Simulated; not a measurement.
# TiO2 (Rutile, P4_2/mnm): from the cell to its phonons

Aim: the vibrations of TiO2 (Rutile, P4_2/mnm), their spectra, and whether the structure is stable.

Calculated with an electronic-structure code; DFT PBE, scalar-relativistic, plane waves, PAW.

The experiments to compare with:

For TiO2, rutile (rutile TiO2, 300 K), “Phonon quarticity induced by changes in phonon-tracked hybridization during lattice expansion and its stabilization of rutile TiO2” (2015, arxiv:1502.04667) quotes earlier work: lattice constant a (a at 300 K) 4.592 Å [source and technique of the experimental lattice data not stated]; lattice constant c (c at 300 K) 2.958 Å [source and technique of the experimental lattice data not stated].

For TiO2, rutile (bulk crystal), “Polaron-induced phonon localization and stiffening in rutile TiO2” (2016, arxiv:1612.05679) quotes earlier work: band gap (experimental band gap, quoted) 3.03 eV [literature value quoted in passing in the theory discussion; measurement method and …].

### 1. Starting point

Symmetry: P4_2/mnm, No. 136, tetragonal system. The conventional cell has a = 4.592 Å, b = 4.592 Å, c = 2.957 Å, α = 90.00°, β = 90.00°, γ = 90.00°. Ti has 6 O at 1.95 to 1.98 Å nearest. Nearest to O lie 3 Ti at 1.95 to 1.98 Å. Farther neighbours and most contacts between anions are not listed.

### 2. Relaxation

The cell and atoms are relaxed, since residual forces and stress would shift the frequencies.

input.yaml reads:

```yaml
crystal:
  lattice:
    - [4.5922, 0.0, 0.0]
    - [0.0, 4.5922, 0.0]
    - [0.0, 0.0, 2.9574]
  atoms:
    - { symbol: Ti, position: [0.0, 0.0, 0.0] }
    - { symbol: Ti, position: [0.5, 0.5, 0.5] }
    - { symbol: O, position: [0.30496, 0.30496, 0.0] }
    - { symbol: O, position: [0.19504, 0.80496, 0.5] }
    - { symbol: O, position: [0.69504, 0.69504, 0.0] }
    - { symbol: O, position: [0.80496, 0.19504, 0.5] }
kpoints:
  mp_grid: { grid: [6, 6, 8] }
hamiltonian:
  xc: pbe
scf:
  occupations: { method: gaussian, width: 0.02 }
output:
  forces: true
  stress: true
  eigenvalues: true
  write_density: true
  write_potential: true
  elf: true
  volumetric_format: npy
relax:
  adjacent_minimum: "off"
  f_tol: 0.005
  max_steps: 80
  cell: { stress_tol: 0.05 }
```

Launch:

```sh
$ dft run input.yaml --threads 4 --pin off --max-ram 14336MiB --backend cpu --events-out ev --progress --plain --runs-dir out
```

Numbers of over 12 decimals in the logs are rounded to 6 here.

What it wrote:

```text
Engine: dft, aarch64-unknown-linux-gnu
Pseudopotentials: kind: paw
Pseudopotential: Ti, paw, valence charge 12, recommended cutoff 420 eV (normal), Ti.paw
Pseudopotential: O, paw, valence charge 6, recommended cutoff 420 eV (normal), O.paw
Functional definition: PBE
  parameter kappa = 0.804
  parameter beta = 0.066725
  exchange = pbe_x(kappa = kappa, mu = beta*pi^2/3)
  correlation = pbe_c(beta = beta)
Crystal: 6 atoms, lattice volume = 62.367 Å³
Basis set: ecut = 420 eV, 1217 PW (Γ), exchange–correlation on 64×64×40 points (8 copies of the dense FFT grid, shifted against one another)
Bands: 30, of which v1, the nominal top of the filled ones, is band 24 counted from 1 (23 counted from 0)
Symmetry: 16 space group operations
Space group: P42/mnm (ITA 136), of the structure as read, at distance tolerance 4.0e-5 Å
k-points: 50 of 288
Non-local potential: Ti, projectors of the file, l = 0: 3, l = 1: 2, l = 2: 3, l = 3: 1
Non-local potential: O, projectors of the file, l = 0: 2, l = 1: 2, l = 2: 1
PAW form: soft (Blöchl's): semilocal exchange-correlation on the pseudo side does not see the compensation charge
PAW one-centre angular grid: Ti, 590 points (default); XC on 64 Gauss nodes
PAW one-centre angular grid: O, 110 points (default); XC on 64 Gauss nodes
Initial density: superposition of atomic densities (neutral atoms: chi_scale 0, normalization atom), corrected by the library's trained network
Initial wavefunctions: pseudopotential atomic-orbital guess
Functional: x = pbe(κ = 0.804, μ = 0.219515), c = pbe(β = 0.066725)
SCF iter   1: F=—  HF=-7277.278013 eV  |F-HF|=—  |Δ(HF+E_count)|=         —  Δρ=2.15e-3  dr2=1.76e-3  ethr=1.77e-3  ⟨swp⟩=5.7  Hψ=6151  notcnv=0
preconditioner: auto → Resta (q_TF=auto, 2.612 Å⁻¹)  ε∞=9.0  [insulator: Δε(μ)=1.877 eV  Ē_g=9.431 eV  σ=0.020 eV  W_gap=1.00  n_scr=18 (ndim 8)  ℏωp=26.6 eV  f_vac=0.017  D(μ)=0.00/eV (n_scr^D=0)  ε∞_Penn≈9.0]
SCF iter   2: F=—  HF=-7277.278736 eV  |F-HF|=—  |Δ(HF+E_count)|=   7.23e-4  Δρ=1.29e-3  dr2=5.43e-4  ethr=3.66e-6  ⟨swp⟩=2.5  Hψ=2924  notcnv=0  defer=74
SCF iter   3: F=—  HF=-7277.278985 eV  |F-HF|=—  |Δ(HF+E_count)|=   2.49e-4  Δρ=6.38e-4  dr2=1.48e-4  ethr=1.13e-6  ⟨swp⟩=2.0  Hψ=2244  notcnv=0  defer=74
SCF iter   4: F=—  HF=-7277.279132 eV  |F-HF|=—  |Δ(HF+E_count)|=   1.48e-4  Δρ=1.77e-4  dr2=1.64e-5  ethr=3.08e-7  ⟨swp⟩=2.3  Hψ=2257  notcnv=0  defer=74
SCF iter   5: F=—  HF=-7277.279120 eV  |F-HF|=—  |Δ(HF+E_count)|=   1.24e-5  Δρ=3.42e-5  dr2=8.06e-7  ethr=3.43e-8  ⟨swp⟩=2.0  Hψ=2051  notcnv=0  defer=74
SCF iter   6: F=-7277.279120 eV  HF=-7277.279120 eV  |F-HF|=5.07e-8  |Δ(HF+E_count)|=   2.93e-7  Δρ=9.44e-6  dr2=7.04e-8  ethr=2.08e-10  ⟨swp⟩=9.1  Hψ=10080  notcnv=0
SCF 1 converged in 6 iterations: F = -7277.279120 eV  dr2 = 7.04e-8
  greatest PAW one-centre occupation: 0.999 electrons in one spin orbital (limit 2), on the Ti atom at site 1 (counted from 0), in its partial waves of l = 0
relax step   1: F+E_penalty+E_count = -7277.27912029 eV  Δ(F+E_penalty+E_count) = +0.000e0 eV  max|allowed force component| = 7.004e-2 eV/Å  Δτ_max = 0.0000 Å  P = +5.386 GPa  Ω = 62.367 Å³  (6 SCF iters, dr2 threshold 1.00e-7 eV, accepted)
Crystal: 6 atoms, lattice volume = 63.393 Å³
Basis set: ecut = 420 eV, 1241 PW (Γ), exchange–correlation on 64×64×40 points (8 copies of the dense FFT grid, shifted against one another)
Initial density: handed on by an earlier stage of this run
Initial wavefunctions: those handed on with the density
iter 1 solved again at ethr=1.36e-5 eV; its pass at ethr=3.10e-3 eV (dr2=6.54e-3 eV) is discarded
SCF iter   1: F=—  HF=-7277.298369 eV  |F-HF|=—  |Δ(HF+E_count)|=         —  Δρ=3.55e-3  dr2=6.84e-3  ethr=1.36e-5  ⟨swp⟩=1.1  Hψ=8297  notcnv=0
preconditioner: auto → Resta (q_TF=auto, 2.605 Å⁻¹)  ε∞=9.0  [insulator: Δε(μ)=1.825 eV  Ē_g=9.327 eV  σ=0.020 eV  W_gap=1.00  n_scr=18 (ndim 8)  ℏωp=26.4 eV  f_vac=0.027  D(μ)=0.00/eV (n_scr^D=0)  ε∞_Penn≈9.0]
SCF iter   2: F=—  HF=-7277.297278 eV  |F-HF|=—  |Δ(HF+E_count)|=   1.09e-3  Δρ=1.81e-3  dr2=2.19e-3  ethr=1.36e-5  ⟨swp⟩=2.0  Hψ=2600  notcnv=0
SCF iter   3: F=—  HF=-7277.296984 eV  |F-HF|=—  |Δ(HF+E_count)|=   2.94e-4  Δρ=6.79e-4  dr2=3.54e-4  ethr=4.56e-6  ⟨swp⟩=2.0  Hψ=2377  notcnv=0
SCF iter   4: F=—  HF=-7277.296998 eV  |F-HF|=—  |Δ(HF+E_count)|=   1.37e-5  Δρ=2.09e-4  dr2=4.12e-5  ethr=7.37e-7  ⟨swp⟩=2.3  Hψ=2215  notcnv=0
SCF iter   5: F=—  HF=-7277.297011 eV  |F-HF|=—  |Δ(HF+E_count)|=   1.34e-5  Δρ=4.49e-5  dr2=1.38e-6  ethr=8.59e-8  ⟨swp⟩=2.0  Hψ=2212  notcnv=0
SCF iter   6: F=-7277.297013 eV  HF=-7277.297013 eV  |F-HF|=3.90e-8  |Δ(HF+E_count)|=   1.60e-6  Δρ=1.06e-5  dr2=8.99e-8  ethr=1.25e-9  ⟨swp⟩=9.5  Hψ=10200  notcnv=0
SCF 2 converged in 6 iterations: F = -7277.297013 eV  dr2 = 8.99e-8
relax step   2: F+E_penalty+E_count = -7277.29701302 eV  Δ(F+E_penalty+E_count) = -1.789e-2 eV  max|allowed force component| = 3.037e-2 eV/Å  Δτ_max = 0.0032 Å  P = +1.415 GPa  Ω = 63.393 Å³  energy of the carried Pulay correction = -4.693e-3 eV  (6 SCF iters, dr2 threshold 6.00e-7 eV, accepted)
Crystal: 6 atoms, lattice volume = 63.806 Å³
iter 1 solved again at ethr=1.89e-6 eV; its pass at ethr=3.10e-3 eV (dr2=9.08e-4 eV) is discarded
SCF iter   1: F=—  HF=-7277.297329 eV  |F-HF|=—  |Δ(HF+E_count)|=         —  Δρ=1.20e-3  dr2=7.68e-4  ethr=1.89e-6  ⟨swp⟩=2.0  Hψ=8025  notcnv=0
preconditioner: auto → Resta (q_TF=auto, 2.602 Å⁻¹)  ε∞=9.0  [insulator: Δε(μ)=1.841 eV  Ē_g=9.300 eV  σ=0.020 eV  W_gap=1.00  n_scr=18 (ndim 8)  ℏωp=26.3 eV  f_vac=0.025  D(μ)=0.00/eV (n_scr^D=0)  ε∞_Penn≈9.0]
SCF iter   2: F=—  HF=-7277.297206 eV  |F-HF|=—  |Δ(HF+E_count)|=   1.23e-4  Δρ=6.07e-4  dr2=2.53e-4  ethr=1.60e-6  ⟨swp⟩=2.0  Hψ=2300  notcnv=0
SCF iter   3: F=—  HF=-7277.297212 eV  |F-HF|=—  |Δ(HF+E_count)|=   6.45e-6  Δρ=2.48e-4  dr2=4.41e-5  ethr=5.27e-7  ⟨swp⟩=2.1  Hψ=1865  notcnv=0
SCF iter   4: F=—  HF=-7277.297212 eV  |F-HF|=—  |Δ(HF+E_count)|=   5.08e-8  Δρ=8.27e-5  dr2=5.85e-6  ethr=9.19e-8  ⟨swp⟩=2.5  Hψ=2322  notcnv=0
SCF iter   5: F=-7277.297215 eV  HF=-7277.297214 eV  |F-HF|=2.42e-7  |Δ(HF+E_count)|=   2.25e-6  Δρ=1.83e-5  dr2=2.50e-7  ethr=1.25e-9  ⟨swp⟩=6.4  Hψ=9434  notcnv=0
SCF 3 converged in 5 iterations: F = -7277.297215 eV  dr2 = 2.50e-7
  greatest PAW one-centre occupation: 0.999 electrons in one spin orbital (limit 2), on the Ti atom at site 0 (counted from 0), in its partial waves of l = 0
relax step   3: F+E_penalty+E_count = -7277.29721457 eV  Δ(F+E_penalty+E_count) = -2.015e-4 eV  max|allowed force component| = 1.549e-2 eV/Å  Δτ_max = 0.0028 Å  P = -0.050 GPa  Ω = 63.806 Å³  energy of the carried Pulay correction = -6.557e-3 eV  (5 SCF iters, dr2 threshold 6.00e-7 eV, accepted)
[...]
relax step   4: F+E_penalty+E_count = -7277.29724926 eV  Δ(F+E_penalty+E_count) = -3.469e-5 eV  max|allowed force component| = 1.381e-2 eV/Å  Δτ_max = 0.0002 Å  P = -0.062 GPa  Ω = 63.825 Å³  energy of the carried Pulay correction = -6.642e-3 eV  (4 SCF iters, dr2 threshold 3.62e-7 eV, accepted)
[...]
relax step   5: F+E_penalty+E_count = -7277.29727961 eV  Δ(F+E_penalty+E_count) = -3.036e-5 eV  max|allowed force component| = 2.815e-5 eV/Å  Δτ_max = 0.0011 Å  P = +0.000 GPa  Ω = 63.832 Å³  energy of the carried Pulay correction = -6.673e-3 eV  (5 SCF iters, dr2 threshold 9.58e-8 eV, accepted)
[...]
relax step   6: F+E_penalty+E_count = -7277.30511036 eV  Δ(F+E_penalty+E_count) = -7.831e-3 eV  max|allowed force component| = 1.093e-4 eV/Å  Δτ_max = 0.0000 Å  P = +0.216 GPa  Ω = 63.832 Å³  stress off target by 2.56e-1 GPa  SCF on the basis re-selected at this cell (its energy is not comparable with the rows above)  (6 SCF iters)
[...]
relax step   7: F+E_penalty+E_count = -7277.30485338 eV  Δ(F+E_penalty+E_count) = +2.570e-4 eV  max|allowed force component| = 3.614e-6 eV/Å  Δτ_max = 0.0003 Å  P = +0.008 GPa  Ω = 63.901 Å³  energy of the carried Pulay correction = -3.168e-4 eV  (4 SCF iters, dr2 threshold 1.64e-7 eV, accepted)
iter 1 solved again at ethr=9.63e-9 eV; its pass at ethr=3.10e-3 eV (dr2=4.62e-6 eV) is discarded
SCF iter   1: F=—  HF=-7277.305135 eV  |F-HF|=—  |Δ(HF+E_count)|=         —  Δρ=1.80e-5  dr2=1.37e-7  ethr=9.63e-9  ⟨swp⟩=3.0  Hψ=10246  notcnv=0
preconditioner: auto → Resta (q_TF=auto, 2.601 Å⁻¹)  ε∞=9.0  [insulator: Δε(μ)=1.860 eV  Ē_g=9.304 eV  σ=0.020 eV  W_gap=1.00  n_scr=18 (ndim 8)  ℏωp=26.3 eV  f_vac=0.024  D(μ)=0.00/eV (n_scr^D=0)  ε∞_Penn≈9.0]
SCF iter   2: F=—  HF=-7277.305164 eV  |F-HF|=—  |Δ(HF+E_count)|=   2.88e-5  Δρ=1.14e-5  dr2=6.53e-8  ethr=2.86e-10  ⟨swp⟩=2.1  Hψ=2544  notcnv=0
SCF iter   3: F=—  HF=-7277.305164 eV  |F-HF|=—  |Δ(HF+E_count)|=   4.27e-8  Δρ=2.82e-6  dr2=3.59e-9  ethr=1.36e-10  ⟨swp⟩=2.0  Hψ=2098  notcnv=0
SCF iter   4: F=—  HF=-7277.305164 eV  |F-HF|=—  |Δ(HF+E_count)|=   2.21e-9  Δρ=1.83e-6  dr2=1.38e-9  ethr=7.47e-12  ⟨swp⟩=3.0  Hψ=3061  notcnv=0
SCF iter   5: F=—  HF=-7277.305164 eV  |F-HF|=—  |Δ(HF+E_count)|=  4.09e-10  Δρ=1.14e-6  dr2=7.72e-10  ethr=2.87e-12  ⟨swp⟩=2.0  Hψ=2300  notcnv=0
SCF iter   6: F=—  HF=-7277.305164 eV  |F-HF|=—  |Δ(HF+E_count)|=  1.04e-10  Δρ=3.36e-7  dr2=8.88e-11  ethr=1.61e-12  ⟨swp⟩=2.1  Hψ=1820  notcnv=0
SCF iter   7: F=-7277.305164 eV  HF=-7277.305164 eV  |F-HF|=1.82e-12  |Δ(HF+E_count)|=  3.37e-11  Δρ=8.45e-8  dr2=5.27e-12  ethr=1.00e-12  ⟨swp⟩=5.1  Hψ=6103  notcnv=0
SCF 8 converged in 7 iterations: F = -7277.305164 eV  dr2 = 5.27e-12
relax step   8: F+E_penalty+E_count = -7277.30516413 eV  Δ(F+E_penalty+E_count) = -3.108e-4 eV  max|allowed force component| = 2.177e-5 eV/Å  Δτ_max = 0.0000 Å  P = +0.012 GPa  Ω = 63.901 Å³  stress off target by 1.62e-2 GPa  SCF on the basis re-selected at this cell (its energy is not comparable with the rows above)  (7 SCF iters)
basis re-selected at this cell: Δ(F+E_penalty+E_count) = -3.108e-4 eV, ΔP = +0.004 GPa vs the last step (what re-selecting the basis moved, of the pressure what is left beyond the Pulay correction that the steps carried, after the strain that the cell walked since its last selection, with what the two solves' SCF thresholds leave and, on support functions, any second-order correction that the steps lacked; it is no m [...]
SCF converged after 7 iterations
Free energy (F): -7277.305164 eV
Harris-Foulkes:  -7277.305164 eV  (|F-HF|=1.82e-12)
Internal energy: -7277.305164 eV  (E = F + TS)
E sigma→0 (E₀):  -7277.305164 eV
Fermi energy:    9.691354 eV
--- Per-component energies (eV) ---
  E_band       = -406.861499
  E_kinetic    = 1244.039501
  E_local      = -3130.392913  (includes V_loc(G=0)·N_el)
  E_nonlocal   = 196.260880
  E_hartree    = 1190.686941
  E_xc         = -492.100716
  E_vxc        = -623.173204  (∫ρ·V_xc dr)
  E_paw        = -2721.453448  (= ΣΔE_a)
  E_vpaw       = -474.979931  (= ΣTr[D̂ρ^β])
  E_aug_tail   = 0.010243  (compensation charges beyond the density's cutoff)
  E_ewald      = -3564.355651
  E_smearing   = -0.000000  (= −TS)
  E_closure    = -0.000000  (closes the sum)
  Σ components = -7277.305164   (vs F -7277.305164, Δ=0.00e0)
--- Forces (eV/Å), atoms counted from 1 ---
  atom   1  Ti    -0.00000000     0.00000000     0.00000000
  atom   2  Ti     0.00000000    -0.00000000     0.00000000
  atom   3  O     -0.00002177    -0.00002177     0.00000000
  atom   4  O      0.00002177    -0.00002177     0.00000000
  atom   5  O      0.00002177     0.00002177     0.00000000
  atom   6  O     -0.00002177     0.00002177     0.00000000
  max |Σ_I F_I| component: 9.76e-19 eV/Å
--- Stress (GPa, compression-positive) ---
        0.016222       0.000000       0.000000
        0.000000       0.016222       0.000000
        0.000000       0.000000       0.002607
  P = ⅓ Tr σ = 0.0117 GPa (0.117 kbar)
--- Band table (eV; the first three rows and the last of 50) ---
  k-point 0: bands = [... 20 lower, 8.1005, 8.3346, 8.3346, 8.7616, 10.6211, 10.9059, 11.1741, 11.2500, ... 2 higher]
  k-point 1: bands = [... 20 lower, 7.4837, 8.0345, 8.0345, 8.6980, 10.9800, 11.0473, 11.0684, 11.4384, ... 2 higher]
  k-point 2: bands = [... 20 lower, 7.0274, 7.3200, 7.3200, 8.3551, 10.9651, 11.2874, 11.5666, 11.8513, ... 2 higher]
  k-point 49: bands = [... 20 lower, 7.5537, 7.5537, 8.0955, 8.0955, 11.3174, 11.3174, 11.9312, 11.9312, ... 2 higher]
--- Relaxed structure (6 steps of the walk, 6 accepted, 2 SCFs on fresh bases) ---
  F+E_penalty+E_count = -7277.30516413 eV   max|allowed force component| = 2.177e-5 eV/Å   (the final SCF, on the basis selected at the relaxed cell)
  cell:  # Å, volume = 63.9012 Å³
    - [4.643256, 0, 0.0]
    - [0, 4.643256, 0.0]
    - [0.0, 0.0, 2.963903]
  atoms:
    - { symbol: Ti, position: [0, 0, 0.0] }
    - { symbol: Ti, position: [0.5, 0.5, 0.500000] }
    - { symbol: O, position: [0.305128, 0.305128, 0.0] }
    - { symbol: O, position: [0.194872, 0.805128, 0.500000] }
    - { symbol: O, position: [0.694872, 0.694872, 0.0] }
    - { symbol: O, position: [0.805128, 0.194872, 0.500000] }
```

Elapsed: 12 s, on 4 threads of Arm Neoverse V1, shared host; peak memory 0.43 GiB.

Relaxation path:

```csv
step,energy less that of the first step (eV),largest force component (eV/Å),pressure (GPa),volume (Å³)
1,0.0000,0.0700,5.39,62.37
2,-0.0179,0.0304,1.42,63.39
3,-0.0181,0.0155,-0.05,63.81
4,-0.0181,0.0138,-0.06,63.82
5,-0.0182,0.0000,0.00,63.83
6*,-0.0260,0.0001,0.22,63.83
7,-0.0257,0.0000,0.01,63.90
8*,-0.0260,0.0000,0.01,63.90
```

Relaxation steps marked * repeat the geometry before them on a plane-wave basis chosen anew for their cell, so energy and pressure can jump there.

Forces are held to the 16 operations that the run works with; a distortion that breaks them can't arise in this run.

```csv
"conventional cell, symmetrised",before,after,change
a (Å),4.592,4.643,+1.1 %
b (Å),4.592,4.643,+1.1 %
c (Å),2.957,2.964,+0.2 %
volume (Å³/atom),10.39,10.65,+2.5 %
```

The relaxed structure:

```xyz
6
Lattice="4.6433 0.0000 0.0000 0.0000 4.6433 0.0000 0.0000 0.0000 2.9639" Properties=species:S:1:pos:R:3 pbc="T T T"
Ti    0.0000    0.0000    0.0000
Ti    2.3216    2.3216    1.4820
O     1.4168    1.4168    0.0000
O     0.9048    3.7384    1.4820
O     3.2265    3.2265    0.0000
O     3.7384    0.9048    1.4820
```

This step gave:

| Quantity | Value |
| --- | --- |
| pressure | 0.01168 GPa |
| gap on the k-mesh | 1.860 eV |
| volume per atom | 10.65 Å³ |
| direct gap on mesh | 1.860 eV |

ELF in the ab plane at fractional z = 0.000, with atoms of Ti and O within 0.2 Å of it. It is the smooth field of the valence electrons, not physical close to the nuclei.

Ten even steps from '0' (0.02) to '9' (0.80), each cell a mean:
```
36400000242265
65100004798436
21000017999942
00000039966982
00000028966994
00011115999972
00356522589740
03899962123100
16997895100000
16984796100000
03898995100000
53389983000014
67336630000156
06501100000263
```
Columns run along a (4.6 Å), rows up along b (4.6 Å). Atoms in or near the plane, at fractional coordinates: Ti at (0.00, 0.00), O at (0.31, 0.31), O at (0.69, 0.69).

Electrostatic potential energy in the ab plane at fractional z = 0.000, with atoms of Ti and O within 0.2 Å of it. With pseudopotentials it is smooth inside the atoms' cores, unlike the true potential.

Values in eV, 14 rows by 14 columns, each cell a mean:
```
-31 -27 -15   4  11  14  15  15  15  13   9  -3 -21 -29
-24 -18  -4   7  12  14  15  15  13   9   6   3 -10 -21
 -6  -1   6  10  13  14  14  13   1 -17 -19  -4   3  -3
  8   9  11  13  13  13  13   9 -18 -34 -34 -19   6   9
 13  13  13  14  13  12  12   8 -18 -34 -34 -17   9  13
 15  15  14  14  13  11  10   9  -2 -18 -18   1  13  15
 15  15  15  13  12  10  10   9   9   8   9  13  15  15
 15  15  13   2  -7  -2   8  10  10  12  13  14  15  15
 14  13   5 -22 -32 -25  -2  10  11  12  13  14  14  14
 11  11  -2 -30 -35 -32  -7  12  13  13  13  13  12  11
  3   5   2 -22 -30 -22   2  13  14  14  13  10   7   4
-18 -11   0   2  -2   5  13  15  14  13  11   6  -4 -15
-29 -24 -11   5  11  13  15  15  15  13   9  -1 -18 -27
-31 -29 -18   3  11  14  15  15  15  13   8  -6 -24 -31
```
Columns run along a (4.6 Å; values clipped at the 3rd and 97th percentile), rows up along b (4.6 Å). Atoms in or near the plane, at fractional coordinates: Ti at (0.00, 0.00), O at (0.31, 0.31), O at (0.69, 0.69).

Valence density in the ab plane at fractional z = 0.000, with atoms of Ti and O within 0.2 Å of it. It is the smooth field of the valence electrons, not physical close to the nuclei.

Ten even steps from '0' (0.04 × 1e0 e/Å³) to '9' (9.63 × 1e0 e/Å³), each cell a mean:
```
85100000000027
31000000000012
00000000122100
00000000266200
00000000266200
00000000122100
00000000000000
00011100000000
00035310000000
00147510000000
00134310000000
11011000000001
64100000000015
96100000000038
```
Columns run along a (4.6 Å), rows up along b (4.6 Å). Atoms in or near the plane, at fractional coordinates: Ti at (0.00, 0.00), O at (0.31, 0.31), O at (0.69, 0.69).

In this step the volume went from 10.39 to 10.65 Å³/atom.

(Part 1 of 3 ends here.)

[Logs are printed without paths, hosts, clocks, repeated set-up lines and the standing remarks that a program may print on its own settings, such as how far it seeks lower states.]

[Hosts, paths, dates, database ids (printed as entryN), source tags and the programs' standing remarks are cut or masked in the printed files.]
